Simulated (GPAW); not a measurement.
# A GW run on GaAs (F-43m) in GPAW, with inputs changed

What do changed inputs do to GW on GaAs (F-43m)?

Calculated with GPAW 26.7.0; PBE and many-body steps on it, plane waves.

**1. The starting structure**

The structure is cubic, space group F-43m (No. 216). The conventional cell has a = 5.654 Å, b = 5.654 Å, c = 5.654 Å, α = 90.00°, β = 90.00°, γ = 90.00°. Nearest to Ga lie 4 As at 2.45 Å. As has 4 Ga at 2.45 Å nearest. Farther neighbours are not listed.

As a file:

```cif
data_structure
_symmetry_space_group_name_H-M 'F-43m'
_symmetry_Int_Tables_number 216
_cell_length_a 5.6537
_cell_length_b 5.6537
_cell_length_c 5.6537
_cell_angle_alpha 90.000
_cell_angle_beta 90.000
_cell_angle_gamma 90.000
_cell_volume 180.72
loop_
_atom_site_label
_atom_site_type_symbol
_atom_site_symmetry_multiplicity
_atom_site_Wyckoff_symbol
_atom_site_fract_x
_atom_site_fract_y
_atom_site_fract_z
_atom_site_occupancy
Ga1 Ga 4 a 0.00000 0.00000 0.00000 1
As1 As 4 d 0.25000 0.25000 0.75000 1
```

The cell and positions come from the Crystallography Open Database and are kept as given unless a step says otherwise.

**2. Base**

This step: GPAW 26.7.0; G0W0 on PBE, plane waves, PAW.

G0W0 replaces the xc potential by the self-energy, built once from these orbitals. Only a window of levels is corrected, while the sums run over the empty bands that the input names.

Contents of run.py:

```python
import json
import numpy as np
from gpaw.mpi import world
from gpaw.response.g0w0 import G0W0

gw = G0W0('full.gpw',
    filename='gw',
    kpts=[0],
    bands=(2, 6),
    ecut=125,
    nbands=143,
    integrate_gamma='WS',
    ppa=True)
gw.calculate()
res = {mode: {k: v for k, v in r.items() if k != 'sigma_eskwn'}
       for mode, r in gw.all_results.items()}

if world.rank == 0:
    with open('result.json', 'w') as f:
        json.dump(res, f, default=lambda x: x.tolist())
```

The run is started by

```console
> mpirun -n 4 gpaw python run.py
```

Numbers of over 12 decimals in the logs are rounded to 6 here.

The log of the run:

```text
Using integrator: PointIntegrator
FrequencyGridDescriptor(from 0.000+0.000j to 0.000+27.211j eV, 2 points)
Nonperiodic BCs:  [False False False]
Using integrator: PointIntegrator
FrequencyGridDescriptor(from 0.000+0.000j to 0.000+27.211j eV, 2 points)
Nonperiodic BCs:  [False False False]
  ___  _ _ _
 |   || | | |
 | | || | | |
 |__ ||_____|
 |___|

BZ k-points: Symmetries present (total): 24

  [... matrices ...]
64 k-points: 4 x 4 x 4 Monkhorst-Pack grid + [1/8,1/8,1/8]
8 k-points in the irreducible part of the Brillouin zone
       k-points in crystal coordinates                weights
   0:     0.00000000    0.00000000    0.00000000          1/64
   1:     0.25000000    0.25000000    0.00000000          6/64
   2:     0.25000000    0.25000000    0.25000000          8/64
   3:     0.50000000    0.25000000   -0.25000000          6/64
   4:     0.50000000    0.25000000    0.25000000         12/64
   5:     0.50000000    0.50000000    0.00000000          3/64
   6:     0.50000000    0.50000000    0.25000000         24/64
   7:     0.50000000    0.50000000    0.50000000          4/64

Distributing spins, k-points and bands (1 x 1 x 4) over 4 processes
Number of blocks: 1

Quasi particle states:
k-points (IBZ indices): [0]
Band range: (2, 6)
  [... matrices ...]
Computational parameters:
Plane wave cut-off: 125 eV
Number of bands: 143
Coulomb cutoff: None
Broadening: 0.1 eV

fxc modes: GW
Kernel: RPA
Using Godby-Needs plasmon-pole approximation:
  Fitting energy: i*E0, E0 = 1.000 Hartree
Summing all q:

Calculating screened Coulomb potential
No Coulomb truncation
FrequencyGridDescriptor(from 0.000+0.000j to 0.000+27.211j eV, 2 points)
Removing empty qpoint cache files...

Calculating chi0 body with:
    Ground state adapter containing:
    Number of spins: 1
    Number of kpoints: 64
    Number of irreducible kpoints: 8
    Number of completely occupied states: 4
    Number of partially occupied states: 4
    Occupied states memory: 0.48828125 M / cpu

    Linear response parametrization:
    q_c: [0.0, 0.0, 0.0]
    Number of frequency points: 2
    Planewave cutoff: 125.0
    Number of bands: 143
    Number of planewaves: 137
    Broadening (eta): 1e-06
    comm.size: 4
    kncomm.size: 4
    blockcomm.size: 1

    Memory estimate of potentially large arrays:
        chi0_wGG: 0.572784 M / cpu
Integrating chi0 body.

Symmetries of q_c:
    Direct symmetries (Uq -> q): 24
    Indirect symmetries (TUq -> q): 24
In total 48 allowed symmetries.

  [... matrices ...]
8 groups of equivalent kpoints. 87.5% reduction.

Integral kind: response function
Integrating chi0 head and wings.

Symmetries of q_c:
    Direct symmetries (Uq -> q): 24
    Indirect symmetries (TUq -> q): 24
In total 48 allowed symmetries.

  [... matrices ...]
8 groups of equivalent kpoints. 87.5% reduction.

Integral kind: response function wings

Calculating chi0 body with:
    Ground state adapter containing:
    Number of spins: 1
    Number of kpoints: 64
    Number of irreducible kpoints: 8
    Number of completely occupied states: 4
    Number of partially occupied states: 4
    Occupied states memory: 0.48828125 M / cpu

    Linear response parametrization:
[... the further q-points ...]

Results:
f:      Occupation numbers
eps:     KS-eigenvalues [eV]
vxc:     KS vxc [eV]
exx:     Exact exchange [eV]
sigma:   Self-energies [eV]
dsigma:  Self-energy derivatives
Z:       Renormalization factors
qp:      QP-energies [eV]

k-point 0 (0): (0.000, 0.000, 0.000)                GW
band       f     eps     vxc     exx   sigma  dsigma       Z      qp
                                                                   GW
   2   1.000   4.921 -14.823 -16.496   1.077  -0.273   0.786   4.452
   3   1.000   4.921 -14.823 -16.496   1.077  -0.273   0.786   4.452
   4   0.000   5.508 -15.968 -11.695  -3.384  -0.260   0.794   6.214
   5   0.000   8.695 -12.103  -7.721  -4.090  -0.265   0.790   8.926
```

The job ended after 13 s (4 MPI ranks of Arm Neoverse V2, shared host; peak memory 1 GiB; 50 s of CPU time).

This step gave:

* G0W0 gap on the points computed: 1.762 eV
* least direct G0W0 gap on the computed points: 1.762 eV
* Z at the valence top: 0.7858
* Z at the conduction bottom: 0.7939
* starting gap on the mesh: 0.5868 eV
* k of the valence top: 0, 0, 0
* k of the conduction bottom: 0, 0, 0

The gap on the mesh goes from 0.59 eV to 1.76 eV, a correction of +1.18 eV.

**3. Treatment of q = 0**

Changes to run.py since step 2:

```diff
@@ -11,3 +11,3 @@
     nbands=143,
-    integrate_gamma='WS',
+    integrate_gamma='sphere',
     ppa=True)
```

The run is started by

```console
> mpirun -n 4 gpaw python run.py
```

The log of the run:

```text
Using integrator: PointIntegrator
FrequencyGridDescriptor(from 0.000+0.000j to 0.000+27.211j eV, 2 points)
Nonperiodic BCs:  [False False False]
Using integrator: PointIntegrator
FrequencyGridDescriptor(from 0.000+0.000j to 0.000+27.211j eV, 2 points)
Nonperiodic BCs:  [False False False]
  ___  _ _ _
 |   || | | |
 | | || | | |
 |__ ||_____|
 |___|

BZ k-points: Symmetries present (total): 24

  [... matrices ...]
64 k-points: 4 x 4 x 4 Monkhorst-Pack grid + [1/8,1/8,1/8]
8 k-points in the irreducible part of the Brillouin zone
       k-points in crystal coordinates                weights
   0:     0.00000000    0.00000000    0.00000000          1/64
   1:     0.25000000    0.25000000    0.00000000          6/64
   2:     0.25000000    0.25000000    0.25000000          8/64
[...]
6:     0.50000000    0.50000000    0.25000000         24/64
   7:     0.50000000    0.50000000    0.50000000          4/64

Distributing spins, k-points and bands (1 x 1 x 4) over 4 processes
Number of blocks: 1

Quasi particle states:
k-points (IBZ indices): [0]
Band range: (2, 6)
  [... matrices ...]
Computational parameters:
Plane wave cut-off: 125 eV
Number of bands: 143
Coulomb cutoff: None
Broadening: 0.1 eV

fxc modes: GW
Kernel: RPA
Using Godby-Needs plasmon-pole approximation:
  Fitting energy: i*E0, E0 = 1.000 Hartree
Summing all q:

Calculating screened Coulomb potential
No Coulomb truncation
FrequencyGridDescriptor(from 0.000+0.000j to 0.000+27.211j eV, 2 points)
Removing empty qpoint cache files...

Calculating chi0 body with:
    Ground state adapter containing:
    Number of spins: 1
    Number of kpoints: 64
    Number of irreducible kpoints: 8
    Number of completely occupied states: 4
    Number of partially occupied states: 4
    Occupied states memory: 0.48828125 M / cpu

    Linear response parametrization:
    q_c: [0.0, 0.0, 0.0]
    Number of frequency points: 2
    Planewave cutoff: 125.0
    Number of bands: 143
    Number of planewaves: 137
    Broadening (eta): 1e-06
    comm.size: 4
    kncomm.size: 4
    blockcomm.size: 1

    Memory estimate of potentially large arrays:
        chi0_wGG: 0.572784 M / cpu
Integrating chi0 body.

Symmetries of q_c:
    Direct symmetries (Uq -> q): 24
    Indirect symmetries (TUq -> q): 24
In total 48 allowed symmetries.

  [... matrices ...]
8 groups of equivalent kpoints. 87.5% reduction.

Integral kind: response function
Integrating chi0 head and wings.

Symmetries of q_c:
    Direct symmetries (Uq -> q): 24
    Indirect symmetries (TUq -> q): 24
In total 48 allowed symmetries.

  [... matrices ...]
8 groups of equivalent kpoints. 87.5% reduction.

Integral kind: response function wings

Calculating chi0 body with:
    Ground state adapter containing:
    Number of spins: 1
    Number of kpoints: 64
    Number of irreducible kpoints: 8
    Number of completely occupied states: 4
    Number of partially occupied states: 4
    Occupied states memory: 0.48828125 M / cpu

    Linear response parametrization:
[... the further q-points ...]

Results:
f:      Occupation numbers
eps:     KS-eigenvalues [eV]
vxc:     KS vxc [eV]
exx:     Exact exchange [eV]
sigma:   Self-energies [eV]
dsigma:  Self-energy derivatives
Z:       Renormalization factors
qp:      QP-energies [eV]

k-point 0 (0): (0.000, 0.000, 0.000)                GW
band       f     eps     vxc     exx   sigma  dsigma       Z      qp
                                                                   GW
   2   1.000   4.921 -14.823 -16.496   1.012  -0.265   0.790   4.398
   3   1.000   4.921 -14.823 -16.496   1.012  -0.265   0.790   4.398
   4   0.000   5.508 -15.968 -11.695  -3.345  -0.253   0.798   6.249
   5   0.000   8.695 -12.103  -7.721  -3.987  -0.257   0.796   9.010
```

Elapsed: 12 s, on 4 MPI ranks; peak memory 1 GiB; 49 s of CPU time.

Numbers from this step:

| Property | Result |
| --- | --- |
| G0W0 gap on the points computed | 1.851 eV |
| least direct G0W0 gap on the computed points | 1.851 eV |
| Z at the valence top | 0.7904 |
| Z at the conduction bottom | 0.7983 |
| starting gap on the mesh | 0.5868 eV |
| k of the valence top | 0, 0, 0 |
| k of the conduction bottom | 0, 0, 0 |

Against G0W0 in GPAW (4×4×4 mesh, 143 bands, screening to 125 eV, Godby-Needs plasmon pole), the gap moves by +0.089 eV.

**4. Low response cutoff**

Changes to run.py since step 3:

```diff
@@ -9,5 +9,5 @@
     bands=(2, 6),
-    ecut=125,
+    ecut=30,
     nbands=143,
-    integrate_gamma='sphere',
+    integrate_gamma='WS',
     ppa=True)
```

The run is started by

```console
> mpirun -n 4 gpaw python run.py
```

The log of the run:

```text
Using integrator: PointIntegrator
FrequencyGridDescriptor(from 0.000+0.000j to 0.000+27.211j eV, 2 points)
Nonperiodic BCs:  [False False False]
Using integrator: PointIntegrator
FrequencyGridDescriptor(from 0.000+0.000j to 0.000+27.211j eV, 2 points)
Nonperiodic BCs:  [False False False]
  ___  _ _ _
 |   || | | |
 | | || | | |
 |__ ||_____|
 |___|

BZ k-points: Symmetries present (total): 24

  [... matrices ...]
64 k-points: 4 x 4 x 4 Monkhorst-Pack grid + [1/8,1/8,1/8]
8 k-points in the irreducible part of the Brillouin zone
       k-points in crystal coordinates                weights
   0:     0.00000000    0.00000000    0.00000000          1/64
   1:     0.25000000    0.25000000    0.00000000          6/64
   2:     0.25000000    0.25000000    0.25000000          8/64
[...]
6:     0.50000000    0.50000000    0.25000000         24/64
   7:     0.50000000    0.50000000    0.50000000          4/64

Distributing spins, k-points and bands (1 x 1 x 4) over 4 processes
Number of blocks: 1

Quasi particle states:
k-points (IBZ indices): [0]
Band range: (2, 6)
  [... matrices ...]
Computational parameters:
Plane wave cut-off: 30 eV
Number of bands: 143
Coulomb cutoff: None
Broadening: 0.1 eV

fxc modes: GW
Kernel: RPA
Using Godby-Needs plasmon-pole approximation:
  Fitting energy: i*E0, E0 = 1.000 Hartree
Summing all q:

Calculating screened Coulomb potential
No Coulomb truncation
FrequencyGridDescriptor(from 0.000+0.000j to 0.000+27.211j eV, 2 points)
Removing empty qpoint cache files...

Calculating chi0 body with:
    Ground state adapter containing:
    Number of spins: 1
    Number of kpoints: 64
    Number of irreducible kpoints: 8
    Number of completely occupied states: 4
    Number of partially occupied states: 4
    Occupied states memory: 0.48828125 M / cpu

    Linear response parametrization:
    q_c: [0.0, 0.0, 0.0]
    Number of frequency points: 2
    Planewave cutoff: 30.0
    Number of bands: 143
    Number of planewaves: 15
    Broadening (eta): 1e-06
    comm.size: 4
    kncomm.size: 4
    blockcomm.size: 1

    Memory estimate of potentially large arrays:
        chi0_wGG: 0.00686646 M / cpu
Integrating chi0 body.

Symmetries of q_c:
    Direct symmetries (Uq -> q): 24
    Indirect symmetries (TUq -> q): 24
In total 48 allowed symmetries.

  [... matrices ...]
8 groups of equivalent kpoints. 87.5% reduction.

Integral kind: response function
Integrating chi0 head and wings.

Symmetries of q_c:
    Direct symmetries (Uq -> q): 24
    Indirect symmetries (TUq -> q): 24
In total 48 allowed symmetries.

  [... matrices ...]
8 groups of equivalent kpoints. 87.5% reduction.

Integral kind: response function wings

Calculating chi0 body with:
    Ground state adapter containing:
    Number of spins: 1
    Number of kpoints: 64
    Number of irreducible kpoints: 8
    Number of completely occupied states: 4
    Number of partially occupied states: 4
    Occupied states memory: 0.48828125 M / cpu

    Linear response parametrization:
[... the further q-points ...]

Results:
f:      Occupation numbers
eps:     KS-eigenvalues [eV]
vxc:     KS vxc [eV]
exx:     Exact exchange [eV]
sigma:   Self-energies [eV]
dsigma:  Self-energy derivatives
Z:       Renormalization factors
qp:      QP-energies [eV]

k-point 0 (0): (0.000, 0.000, 0.000)                GW
band       f     eps     vxc     exx   sigma  dsigma       Z      qp
                                                                   GW
   2   1.000   4.921 -14.823 -16.496   1.720  -0.256   0.796   4.958
   3   1.000   4.921 -14.823 -16.496   1.720  -0.256   0.796   4.958
   4   0.000   5.508 -15.968 -11.695  -3.093  -0.247   0.802   6.454
   5   0.000   8.695 -12.103  -7.721  -3.772  -0.256   0.796   9.181
```

Run time: 7.7 s. Hardware: 4 MPI ranks; peak memory 1 GiB; 30 s of CPU time.

This step gave:

```yaml
g0w0_gap_on_the_points_computed: 1.496 eV
least_direct_g0w0_gap_on_the_computed_points: 1.496 eV
z_at_the_valence_top: 0.7964
z_at_the_conduction_bottom: 0.8022
starting_gap_on_the_mesh: 0.5868 eV
k_of_the_valence_top: 0, 0, 0
k_of_the_conduction_bottom: 0, 0, 0
```

**5. Wider window of levels**

Changes to run.py since step 4:

```diff
@@ -8,4 +8,4 @@
     kpts=[0],
-    bands=(2, 6),
-    ecut=30,
+    bands=(0, 8),
+    ecut=125,
     nbands=143,
```

The run is started by

```console
> mpirun -n 4 gpaw python run.py
```

The log of the run:

```text
Using integrator: PointIntegrator
FrequencyGridDescriptor(from 0.000+0.000j to 0.000+27.211j eV, 2 points)
Nonperiodic BCs:  [False False False]
Using integrator: PointIntegrator
FrequencyGridDescriptor(from 0.000+0.000j to 0.000+27.211j eV, 2 points)
Nonperiodic BCs:  [False False False]
  ___  _ _ _
 |   || | | |
 | | || | | |
 |__ ||_____|
 |___|

BZ k-points: Symmetries present (total): 24

  [... matrices ...]
64 k-points: 4 x 4 x 4 Monkhorst-Pack grid + [1/8,1/8,1/8]
8 k-points in the irreducible part of the Brillouin zone
[...]
sigma:   Self-energies [eV]
dsigma:  Self-energy derivatives
Z:       Renormalization factors
qp:      QP-energies [eV]

k-point 0 (0): (0.000, 0.000, 0.000)                GW
band       f     eps     vxc     exx   sigma  dsigma       Z      qp
                                                                   GW
   0   1.000  -7.775 -13.979 -20.932   6.684  -0.660   0.602  -7.938
   1   1.000   4.921 -14.823 -16.496   1.077  -0.273   0.786   4.452
   2   1.000   4.921 -14.823 -16.496   1.077  -0.273   0.786   4.452
[...]
6   0.000   8.695 -12.103  -7.721  -4.090  -0.265   0.790   8.926
   7   0.000   8.695 -12.103  -7.721  -4.090  -0.265   0.790   8.926
```

The job ended after 17 s (4 MPI ranks; peak memory 1 GiB; 69 s of CPU time).

This step gave:

| Item | Value |
| --- | --- |
| G0W0 gap on the points computed | 1.762 eV |
| least direct G0W0 gap on the computed points | 1.762 eV |
| starting gap on the mesh | 0.5868 eV |
| k of the valence top | 0, 0, 0 |
| k of the conduction bottom | 0, 0, 0 |

Against G0W0 in GPAW (4×4×4 mesh, 143 bands, screening to 125 eV, Godby-Needs plasmon pole), the gap moves by +0.000 eV.

(Part 1 of 2 ends here.)

[Paths, hosts, dates, memory and timing lines, banners, echoed tables and standing remarks are left out of the program output.]

[Logs are printed without paths, hosts, clocks, repeated set-up lines and the standing remarks that a program may print on its own settings, such as how far it seeks lower states.]

[Runs of the session that timed out or met a known fault of the program may be left out.]

[Hosts, paths, dates, database ids (printed as entryN), source tags and the programs' standing remarks are cut or masked in the printed files.]
